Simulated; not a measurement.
# Effective band structure of C with a C vacancy, part 2 of 2

Wanted: the spectral function A(k,E) of C with a C vacancy along the parent's path.

DFT, r2SCAN, plane-wave PAW, default files, scalar-relativistic.

So far, gap on the k-mesh (eV): step 2 (the host crystal) 0.493.

## Step 4: Unfolding onto the small cell

The supercell folds the bands of 16 small cells together. Projecting each state on the small cell's wave vectors undoes that and gives the initial-state part of what angle-resolved photoemission maps, without matrix elements.

The input, input.yaml:

```yaml
crystal:
  lattice:
    - [-2.8755709835, 4.91312976, -3.5028300786]
    - [-2.8755709835, -4.91312976, -3.5028300786]
    - [-5.6337102453, -2.45656488, 3.5028300786]
  atoms:
    - { symbol: C, position: [0.7554663447, 0.418423842, 0.1661901245] }
    - { symbol: C, position: [0.6932167988, 0.2326611203, 0.9146678791] }
    - { symbol: C, position: [0.6235213787, 0.0448556341, 0.6647324187] }
    - { symbol: C, position: [0.5008454145, 0.6660174594, 0.1638746728] }
    - { symbol: C, position: [0.5581877063, 0.8525530041, 0.4153741] }
    - { symbol: C, position: [0.4775210235, 0.51364308, 0.8888307642] }
    - { symbol: C, position: [0.3756662674, 0.2936683205, 0.6681677352] }
    - { symbol: C, position: [0.2444117931, 0.9054614103, 0.1657598848] }
[... 19 atom lines left out ...]
    - { symbol: C, position: [0.9366503703, 0.6487819926, 0.586677648] }
    - { symbol: C, position: [0.817058581, 0.2727533778, 0.0827498247] }
    - { symbol: C, position: [0.7509898463, 0.0841763328, 0.8314782094] }
    - { symbol: C, position: [0.6837147599, 0.8992760234, 0.5797925473] }
kpoints:
  mp_grid: { grid: [4, 6, 4] }
scf:
  occupations: { method: fermi_dirac, width: 0.05 }
  n_extra_bands: 31
hamiltonian:
  xc: r2scan
  pseudopotentials: { kind: paw }
output:
  forces: true
  stress: true
  dos:
    projected:
      site_lists:
        C: [0, 1, 2, 3, 4, 5, 6, 7, 8, 9, 10, 11, 12, 13, 14, 15, 16, 17, 18, 19, 20, 21, 22, 23, 24, 25, 26, 27, 28, 29, 30]
    de: 0.05
    e_range: [-30, 12]
    method: { smearing: { sigma: 0.1, scheme: gaussian } }
  eigenstates:
    kpoints:
      - [0.0, 0.0, 0.0]
      - [0.1385048, -0.1385048, -0.0692524]
      - [0.2770096, -0.2770096, -0.1385048]
      - [0.4155144, -0.4155144, -0.2077572]
      - [-0.4459808, 0.4459808, -0.2770096]
      - [-0.307476, 0.307476, -0.346262]
      # [... 33 more points ...]
      - [-0.193593, 0.193593, 0.3467965]
      - [-0.3467965, 0.3467965, 0.42339825]
    e_range: [-9.0, 4.0]
    unfold: { supercell_matrix: [[-3, 1, -1], [1, -3, -1], [0, -2, 1]] }
```

The run is started by

```bash
dft run input.yaml --threads 4 --pin off --max-ram 12288MiB --backend cpu --events-out ev --progress --plain --runs-dir out
```

It took 1.7 min on 4 threads of Intel Xeon Platinum 8488C (Sapphire Rapids), shared host; peak memory 2.5 GiB.

This step gave:

```
smearing term TS                               : 0.009257 eV
pressure                                       : -4.238 GPa
gap on the k-mesh                              : 0.1154 eV
share of occupied states in no projected shell : 0.0049 of the occupied states in the window
```

A(k,E), total over k along the path and E. Zero: valence-band maximum.

Ten even steps from '_' (0.01 eV⁻¹) to '@' (1.67 eV⁻¹), each cell a mean:
```
::....____..**++__..______..::::..__________++::--______..::
____________::..______________________________--__________..
....______--++::____________....____________..##..__________
__________..++==__________________________..==....__________
__________........______________________..____..::__________
__________--....__________________________::==::--__________
__________..__::::______________________..++____..__________
________::______++::__________________..**______..__________
________::________**::________________++..________--________
________..________..++________________..__________..________
**--__..--____________..__..++++..__--..________________::**
%%++......__________..--..++%%%%++....____________--..__++%%
..::::++______________::....::::..::==____________..__..--::
__==::..______________==--++____++::..______________..__--__
__::##::______________::**::____::@@..______________++==::__
__..++..______________::##::____----::______________..::..__
__::%%..__________::--++==++__..**--++--::__________::**____
==**::::__________--==....##====++....====__________::**____
**....==__________--..____..**++..______::__________----____
______::::________..____::________..______::________==++..__
______::::______==______--________--______::________....**__
______::..______..________________________..______--....--@@
```
Columns: k along the path (Å⁻¹) from 0 to 8.21 (not evenly spaced); rows upwards: E (eV) from -8.67 to 1.22.

Peaks of A(k,E) at the labelled points: for each region the eleven nearest the zero at most, each over 6 % of that point's highest, less those above the energy where the solved bands run out; weight and spread sum the levels within three half widths or 0.3 eV, so near peaks share levels. Peaks of the spectral function, the first 40 of 48 rows:

| point | weight on | E (eV) | A (1/eV) | weight near the peak | rms spread of levels (eV) |
| --- | --- | --- | --- | --- | --- |
| Γ | total | -7.09 | 2.528 | 0.902 | 0.096 |
| Γ | total | -6.89 | 1.544 | 0.916 | 0.106 |
| Γ | total | -3.77 | 3.566 | 1.344 | 0.059 |
| Γ | total | -3.69 | 3.608 | 1.344 | 0.059 |
| Γ | total | -0.39 | 0.237 | 0.056 | 0 |
| Γ | total | 0.35 | 0.783 | 0.193 | 0 |
| Γ | total | 1.09 | 0.997 | 0.249 | 0 |
| C | total | -1.25 | 0.949 | 0.234 | 0 |
| C | total | -0.31 | 2.424 | 0.603 | 0 |
| C | total | 0.33 | 1.342 | 0.318 | 0 |
| C | total | 0.99 | 2.097 | 0.699 | 0.07 |
| C_2 | total | -1.25 | 0.949 | 0.234 | 0 |
| C_2 | total | -0.31 | 2.424 | 0.603 | 0 |
| C_2 | total | 0.33 | 1.342 | 0.318 | 0 |
| C_2 | total | 0.99 | 2.097 | 0.699 | 0.07 |
| Y_2 | total | -7.61 | 0.191 | 0.046 | 0.075 |
| Y_2 | total | -6.85 | 1.531 | 0.434 | 0.089 |
| Y_2 | total | -6.29 | 1.394 | 0.387 | 0.065 |
| Y_2 | total | -3.13 | 0.448 | 0.099 | 0.025 |
| Y_2 | total | -2.59 | 2.855 | 0.756 | 0.038 |
| Y_2 | total | -1.73 | 0.242 | 0.053 | 0 |
| Y_2 | total | -0.39 | 0.193 | 0.045 | 0 |
| Y_2 | total | 0.35 | 0.223 | 0.051 | 0 |
| Y_2 | total | 1.09 | 0.24 | 0.044 | 0 |
| M_2 | total | -6.25 | 1.453 | 0.363 | 0.025 |
| M_2 | total | -5.77 | 0.143 | 0.036 | 0.139 |
| M_2 | total | -4.25 | 0.162 | 0.068 | 0.104 |
| M_2 | total | -4.09 | 0.16 | 0.068 | 0.104 |
| M_2 | total | -2.39 | 1.038 | 0.757 | 0.135 |
| M_2 | total | -2.11 | 2.199 | 0.766 | 0.135 |
| M_2 | total | -0.79 | 0.658 | 0.162 | 0 |
| M_2 | total | 0.49 | 0.198 | 0.047 | 0 |
| D | total | -3.75 | 0.138 | 0.042 | 0.106 |
| D | total | -1.91 | 0.796 | 0.195 | 0 |
| D | total | -1.09 | 1.834 | 0.456 | 0 |
| D | total | -0.53 | 1.151 | 0.277 | 0 |
| D | total | 0.25 | 0.671 | 0.16 | 0 |
| D_2 | total | -3.75 | 0.138 | 0.042 | 0.106 |
| D_2 | total | -1.91 | 0.796 | 0.195 | 0 |
| D_2 | total | -1.09 | 1.834 | 0.456 | 0 |

Edge weights, by row:

| state (among the solved points) | E (eV) | k1 | k2 | k3 | weight |
| --- | --- | --- | --- | --- | --- |
| valence top | -0.007 | 0.3468 | 0.6532 | 0.5 | 0.487 |
| valence top | -0.007 | 0.9093 | 0.9657 | 0.125 | 0.109 |
| valence top | -0.007 | 0.1593 | 0.2157 | 0.625 | 0.059 |
| valence top | -0.007 | 0.9718 | 0.7782 | 0.75 | 0.055 |
| conduction bottom | 0.209 | 0.3991 | 0.7259 | 0.375 | 0.202 |
| conduction bottom | 0.209 | 0.9616 | 0.0384 | 0 | 0.152 |
| conduction bottom | 0.209 | 0.5866 | 0.1634 | 0.25 | 0.092 |
| conduction bottom | 0.209 | 0.0241 | 0.8509 | 0.625 | 0.087 |

The DOS has structure finer than the step of the table below, so its rows give means over 1 eV, whole bins alone (the curve runs from -22.4 to 9.10 eV). Peaks (eV: height): total -13.0: 8.05, -7.8: 11.5, -6.7: 15.2, -5.4: 11.5, -5.0: 12.3, -3.8: 14.8, 1.1: 10.1; C 2p -7.8: 10.3, -6.7: 14.5, -5.4: 11.1, -5.0: 11.9, -3.8: 14.4, -2.4: 6.59, 1.1: 7.64; C 2s -20.4: 4.71, -19.6: 4.40, -19.0: 3.55, -18.2: 3.77, -17.6: 3.62, -15.2: 4.41, 8.5: 5.05.

Table of DOS by E, zero at the valence-band maximum; means over each step; values in states/eV/cell:

| E (eV) | total | C 2p | C 2s |
| --- | --- | --- | --- |
| -21 | 0.536 | 0.0250 | 0.502 |
| -20 | 4.56 | 0.711 | 3.77 |
| -19 | 4.43 | 1.26 | 3.10 |
| -18 | 4.68 | 1.68 | 2.93 |
| -17 | 4.81 | 1.95 | 2.79 |
| -16 | 5.16 | 2.24 | 2.86 |
| -15 | 5.08 | 2.24 | 2.80 |
| -14 | 3.13 | 1.79 | 1.30 |
| -13 | 5.56 | 3.68 | 1.81 |
| -12 | 4.96 | 3.31 | 1.60 |
| -11 | 4.30 | 3.13 | 1.12 |
| -10 | 5.67 | 4.57 | 1.04 |
| -9 | 5.87 | 4.92 | 0.895 |
| -8 | 8.94 | 8.03 | 0.793 |
| -7 | 12.1 | 11.5 | 0.564 |
| -6 | 11.1 | 10.7 | 0.356 |
| -5 | 9.22 | 8.96 | 0.223 |
| -4 | 9.60 | 9.36 | 0.192 |
| -3 | 5.59 | 5.56 | 0.0131 |
| -2 | 5.12 | 5.08 | 0.0154 |
| -1 | 2.43 | 2.34 | 0.0748 |
| 0 | 3.01 | 2.69 | 0.272 |
| 1 | 3.34 | 2.74 | 0.524 |
| 2 | 5.56 | 5.33 | 0.0178 |
| 3 | 4.55 | 4.34 | 0.0109 |
| 4 | 3.45 | 3.22 | 0.00964 |
| 5 | 3.80 | 2.80 | 0.0158 |
| 6 | 4.27 | 2.63 | 0.0177 |
| 7 | 4.44 | 2.22 | 0.0354 |
| 8 | 9.15 | 3.32 | 2.71 |

Simulated valence spectra by photon energy, shown to 13 eV, since a deeper line would dwarf them at some energies; the 100 % can be that line's tail at the edge; this run's widths, added to any smearing of the DOS itself: Gaussian 0.2 eV, Lorentzian 0.05 eV. Table of intensity by binding energy, zero at the valence-band maximum; values in % of the maximum within 13 eV:

| binding energy (eV) | 21.2 eV | 40.8 eV | 900 eV | 1486.7 eV | 8047.8 eV |
| --- | --- | --- | --- | --- | --- |
| -1.0 | 0.200 | 0.208 | 0.104 | 0.0929 | 0.0806 |
| -0.5 | 0.341 | 0.351 | 0.174 | 0.155 | 0.134 |
| 0.0 | 4.79 | 4.93 | 3.27 | 3.03 | 2.77 |
| 0.5 | 22.8 | 23.1 | 11.9 | 10.7 | 9.36 |
| 1.0 | 13.3 | 13.1 | 3.48 | 2.69 | 1.81 |
| 1.5 | 22.8 | 22.4 | 4.12 | 2.70 | 1.14 |
| 2.0 | 37.2 | 36.5 | 6.14 | 3.81 | 1.25 |
| 2.5 | 46.2 | 45.3 | 7.41 | 4.51 | 1.33 |
| 3.0 | 39.9 | 39.2 | 6.48 | 3.98 | 1.23 |
| 3.5 | 46.5 | 45.9 | 10.0 | 7.16 | 4.02 |
| 4.0 | 66.1 | 65.2 | 14.9 | 10.9 | 6.42 |
| 4.5 | 58.6 | 58.1 | 16.4 | 12.9 | 9.07 |
| 5.0 | 74.2 | 73.7 | 21.9 | 17.5 | 12.6 |
| 5.5 | 72.4 | 71.9 | 21.4 | 17.0 | 12.3 |
| 6.0 | 76.5 | 76.2 | 25.9 | 21.4 | 16.5 |
| 6.5 | 95.7 | 95.6 | 35.2 | 29.6 | 23.6 |
| 7.0 | 84.0 | 84.3 | 34.7 | 30.0 | 24.8 |
| 7.5 | 62.3 | 63.3 | 34.5 | 31.2 | 27.6 |
| 8.0 | 57.7 | 59.3 | 39.4 | 36.5 | 33.3 |
| 8.5 | 48.1 | 50.5 | 44.5 | 42.4 | 40.1 |
| 9.0 | 33.4 | 35.6 | 36.8 | 35.5 | 34.0 |
| 9.5 | 41.0 | 44.4 | 51.5 | 50.1 | 48.5 |
| 10.0 | 32.8 | 36.0 | 47.2 | 46.2 | 45.1 |
| 10.5 | 30.8 | 34.0 | 45.2 | 44.3 | 43.2 |
| 11.0 | 24.4 | 29.7 | 53.6 | 53.2 | 52.8 |
| 11.5 | - | 25.6 | 51.5 | 51.4 | 51.2 |
| 12.0 | - | 31.9 | 69.7 | 69.6 | 69.6 |
| 12.5 | - | 31.8 | 70.8 | 70.8 | 70.8 |

Maxima picked by a test of local sharpness, so broad peaks and shoulders can be missing; peaks within 0.45 eV of a curve's cut are left out. Valence peaks, by row, the first 40 of 67 rows:

| photon energy (eV) | binding energy (eV) | height (% of the maximum within 13 eV) | main shell | its share (%) |
| --- | --- | --- | --- | --- |
| 21.2 | 10.22 | 37.24 | C 2p | 93.55 |
| 21.2 | 9.424 | 41.86 | C 2p | 94.73 |
| 21.2 | 8.274 | 53.6 | C 2p | 97.04 |
| 21.2 | 7.774 | 70.42 | C 2p | 97.46 |
| 21.2 | 6.624 | 100 | C 2p | 98.91 |
| 21.2 | 5.424 | 73.91 | C 2p | 99.25 |
| 21.2 | 4.974 | 75.22 | C 2p | 99.29 |
| 21.2 | 4.374 | 60.93 | C 2p | 99.31 |
| 21.2 | 3.774 | 88.69 | C 2p | 99.36 |
| 21.2 | 2.474 | 46.26 | C 2p | 99.93 |
| 21.2 | 0.5237 | 23.02 | C 2p | 98.21 |
| 40.8 | 16.02 | 35.21 | C 2s | 50.22 |
| 40.8 | 15.22 | 41.44 | C 2s | 51.1 |
| 40.8 | 13.02 | 45.77 | C 2p | 71.54 |
| 40.8 | 12.37 | 37.44 | C 2p | 71.44 |
| 40.8 | 10.22 | 41.14 | C 2p | 83.3 |
| 40.8 | 9.424 | 45.2 | C 2p | 86.08 |
| 40.8 | 8.274 | 55.5 | C 2p | 91.87 |
| 40.8 | 7.774 | 72.34 | C 2p | 92.97 |
| 40.8 | 6.624 | 100 | C 2p | 96.89 |
| 40.8 | 5.424 | 73.44 | C 2p | 97.84 |
| 40.8 | 4.974 | 74.69 | C 2p | 97.95 |
| 40.8 | 4.374 | 60.48 | C 2p | 98.01 |
| 40.8 | 3.774 | 87.93 | C 2p | 98.16 |
| 40.8 | 2.474 | 45.38 | C 2p | 99.79 |
| 900 | 20.37 | 171.1 | C 2s | 99.74 |
| 900 | 19.62 | 164.6 | C 2s | 99.3 |
| 900 | 19.07 | 143.1 | C 2s | 99 |
| 900 | 18.17 | 148.5 | C 2s | 98.63 |
| 900 | 17.52 | 136.7 | C 2s | 98.42 |
| 900 | 17.27 | 137.2 | C 2s | 98.33 |
| 900 | 16.02 | 133.3 | C 2s | 98.05 |
| 900 | 15.22 | 159.4 | C 2s | 98.12 |
| 900 | 14.82 | 116.1 | C 2s | 97.93 |
| 900 | 14.02 | 69.6 | C 2s | 96.74 |
| 900 | 13.42 | 75.66 | C 2s | 95.09 |
| 900 | 13.02 | 101.1 | C 2s | 95.21 |
| 900 | 12.37 | 82.96 | C 2s | 95.23 |
| 900 | 11.87 | 70.15 | C 2s | 94.97 |
| 1487 | 20.37 | 174.7 | C 2s | 99.86 |

The intensity has structure finer than the step of the table below, so its rows give means over 1 eV, whole bins alone (the curve runs from -22.4 to 1.40 eV). Peaks (eV: height): C K -6.6: 99.7, -3.8: 82.2; C K, E along x -13.0: 50.4, -9.4: 63.8, -6.6: 103, -3.8: 74.8; C K, E along y -13.0: 45.4, -6.7: 103, -3.8: 70.6; C K, E along z -2.5: 138.

Shapes are the site's partial DOS without matrix elements, which overweights lines from ligand s bands. The intensity by emission energy less the core level's binding energy, zero at the valence-band maximum; means over each step; values in % of the unpolarised maximum:

| emission energy less the core level's binding energy (eV) | C K | C K, E along x | C K, E along y | C K, E along z |
| --- | --- | --- | --- | --- |
| -21 | 0.517 | 0.715 | 0.749 | 0.0857 |
| -20 | 5.30 | 7.75 | 7.91 | 0.260 |
| -19 | 9.73 | 14.5 | 14.5 | 0.200 |
| -18 | 12.7 | 18.5 | 19.3 | 0.179 |
| -17 | 14.9 | 22.5 | 22.0 | 0.182 |
| -16 | 17.0 | 25.1 | 25.6 | 0.194 |
| -15 | 16.7 | 25.1 | 24.9 | 0.236 |
| -14 | 14.8 | 21.4 | 22.6 | 0.240 |
| -13 | 27.6 | 41.7 | 40.7 | 0.306 |
| -12 | 24.7 | 37.4 | 36.2 | 0.372 |
| -11 | 24.6 | 36.3 | 37.1 | 0.490 |
| -10 | 34.5 | 52.0 | 50.7 | 0.834 |
| -9 | 38.4 | 56.0 | 55.4 | 3.79 |
| -8 | 60.1 | 71.6 | 69.9 | 38.6 |
| -7 | 85.3 | 89.7 | 90.4 | 75.9 |
| -6 | 81.5 | 76.2 | 79.2 | 89.0 |
| -5 | 68.0 | 56.4 | 55.1 | 92.4 |
| -4 | 68.3 | 52.4 | 50.7 | 102 |
| -3 | 44.0 | 5.49 | 5.10 | 121 |
| -2 | 37.7 | 1.16 | 1.24 | 111 |
| -1 | 18.6 | 1.97 | 3.53 | 50.2 |
| 0 | 8.14 | 2.15 | 4.29 | 18.0 |

Window up to 9.1 eV. Shell moments, by row:

| element | shell | occupied states an atom | centre of occupied part (eV) | rms width of occupied part (eV) | centre up to the window's top (eV) | rms width up to the window's top (eV) |
| --- | --- | --- | --- | --- | --- | --- |
| C | 2s | 0.9301 | -15.24 | 4.105 | -11.18 | 9.541 |
| C | 2p | 3.033 | -7.75 | 4.471 | -4.532 | 6.81 |

The broadened DOS, unweighted empty DOS by E, zero at the valence-band maximum; read off at these points:

E (eV), broadened DOS, unweighted empty DOS (states/eV/cell) and a bar:
```
    -0.95        0.0 
    -0.65        0.0 
    -0.45        0.0 
    -0.15        0.5 #
    -0.05        1.1 ###
     0.05        1.9 ####
     0.35        3.3 ########
     0.55        2.5 ######
     0.85        3.5 ########
     1.05        5.0 ###########
     1.35        4.1 #########
     1.55        4.1 #########
     1.85        5.6 #############
     2.05        5.9 #############
     2.35        5.6 #############
     2.65        5.2 ############
     2.85        4.8 ###########
     3.15        4.2 ##########
     3.35        3.9 #########
     3.65        3.4 ########
     3.85        3.2 #######
     4.15        3.4 ########
     4.35        3.9 #########
     4.65        4.3 ##########
     4.85        4.0 #########
     5.15        3.4 ########
     5.45        3.9 #########
     5.65        4.3 ##########
     5.95        4.1 #########
     6.15        4.2 ##########
     6.45        4.4 ##########
     6.65        4.4 ##########
     6.95        4.1 #########
     7.15        4.3 ##########
     7.45        5.0 ###########
     7.65        6.0 #############
     7.95        9.0 ####################
     8.15       10.9 #########################
     8.45       13.3 ##############################
```

The spectra weight each projected shell by its atomic cross section (Dirac–Hartree–Slater) and angular factor, for linear light with the analyser at 0° from the polarisation. Broadening, on top of any smearing of the DOS itself: a Gaussian of 0.2 eV and a Lorentzian of 0.05 eV plus 0 times the binding energy (full widths), Fermi edge at 300 K. Curves are cut 10 eV under the photon energy, above any shell that the free atom's threshold puts out of reach, or at the lower edge of the window: 11.2 eV at 21.2 eV, 22.4 eV at 40.8 eV, 22.4 eV at 900 eV, 22.4 eV at 1486.7 eV and 22.4 eV at 8047.8 eV. Dipole terms alone, which is rough above 3 keV; no background, satellites or final-state effects.

How the area divides among the shells (%):

| shell | 21.2 eV | 40.8 eV | 900 eV | 1486.7 eV | 8047.8 eV |
| --- | --- | --- | --- | --- | --- |
| C 2s | 1.8 | 19.6 | 92.4 | 95.7 | 99.3 |
| C 2p | 98.2 | 80.4 | 7.6 | 4.3 | 0.7 |

States with weight above 0.08 nearest the zero at Γ of the zone, within the window kept, -9.0 to 1.2 eV (levels that the program groups as degenerate share a row):

| E (eV) | weight, total |
| --- | --- |
| -7.09 | 0.58 |
| -6.89 | 0.29 |
| -3.79 | 0.66 |
| -3.68 | 0.68 |
| 0.35 | 0.19 |
| 1.08 | 0.25 |

States with weight above 0.08 nearest the zero at C of the zone, within the window kept, -9.0 to 1.2 eV (levels that the program groups as degenerate share a row):

| E (eV) | weight, total |
| --- | --- |
| -1.26 | 0.23 |
| -0.31 | 0.60 |
| 0.33 | 0.32 |
| 0.99 | 0.47 |
| 1.14 | 0.23 |

States with weight above 0.08 nearest the zero at C2 of the zone, within the window kept, -9.0 to 1.2 eV (levels that the program groups as degenerate share a row):

| E (eV) | weight, total |
| --- | --- |
| -1.26 | 0.23 |
| -0.31 | 0.60 |
| 0.33 | 0.32 |
| 0.99 | 0.47 |
| 1.14 | 0.23 |

States with weight above 0.08 nearest the zero at Y2 of the zone, within the window kept, -9.0 to 1.2 eV (levels that the program groups as degenerate share a row):

| E (eV) | weight, total |
| --- | --- |
| -6.84 | 0.35 |
| -6.29 | 0.33 |
| -3.13 | 0.09 |
| -2.60 | 0.70 |

The largest force component on a free atom is 0.018 eV/Å, so the atoms are at rest for these settings too.

## Step 5: Outcome

| Quantity | Value |
| --- | --- |
| least gap of the main run, on its meshes and path | 0.12 eV |
| valence top among the solved points | -0.01 eV, weight 0.49 at (0.35, 0.65, 0.50) of the small cell's zone |
| conduction bottom among the solved points | 0.21 eV, weight 0.20 at (0.40, 0.73, 0.38) of the small cell's zone |
| weight of the stored levels near the edges (6 eV each way at most) held by levels of under half a state | 68 %, in 9.5 levels a point |
| strongest listed peak within 13 eV of the zero, at 1486.7 eV | 12.4 eV binding, mostly C 2s |
| strongest listed peak within 13 eV of the zero, at 21.2 eV | 6.6 eV binding, mostly C 2p |

In words: In C with a C vacancy, 1 % of the unfolded weight of the stored levels near the edges (6 eV each way at most) lies in levels of weight 0.8 or more, which follow one band of the small cell, and 68 % in levels under 0.5; close or degenerate levels can share a band's weight without a visible splitting, and the cell has a gap of 0.12 eV. At 21.2 eV the valence spectrum has its highest listed peaks within 10.8 eV at 3.8 eV (C 2p), 5.0 eV (C 2p), 5.4 eV (C 2p), 6.6 eV (C 2p) and 7.8 eV (C 2p). At 1486.7 eV the valence spectrum has its highest listed peaks within 21.9 eV at 15.2 eV (C 2s), 18.2 eV (C 2s), 19.1 eV (C 2s), 19.6 eV (C 2s) and 20.4 eV (C 2s). The shell named is the one with most of the intensity, cross sections included, not always the one with most states there. The structure comes from a computed Materials Project entry, not from a measurement. Semilocal Kohn–Sham gaps are too small. Point labels of the unfolded spectra are those of the small cell's ideal zone; band tables of other cells use their own zones, and a strained cell shifts the points a little. One cell of 31 atoms and one direction of each star were sampled; over many such cells the split levels would merge into broadened bands.

[Logs are printed without paths, hosts, clocks, repeated set-up lines and the standing remarks that a program may print on its own settings, such as how far it seeks lower states.]

[Hosts, paths, dates, database ids (printed as entryN), source tags and the programs' standing remarks are cut or masked in the printed files.]

[Maps of the electrostatic potential energy from the program leave out the sawtooth potential of an applied field or a dipole correction, so their vacuum need not be flat; work functions include it.]
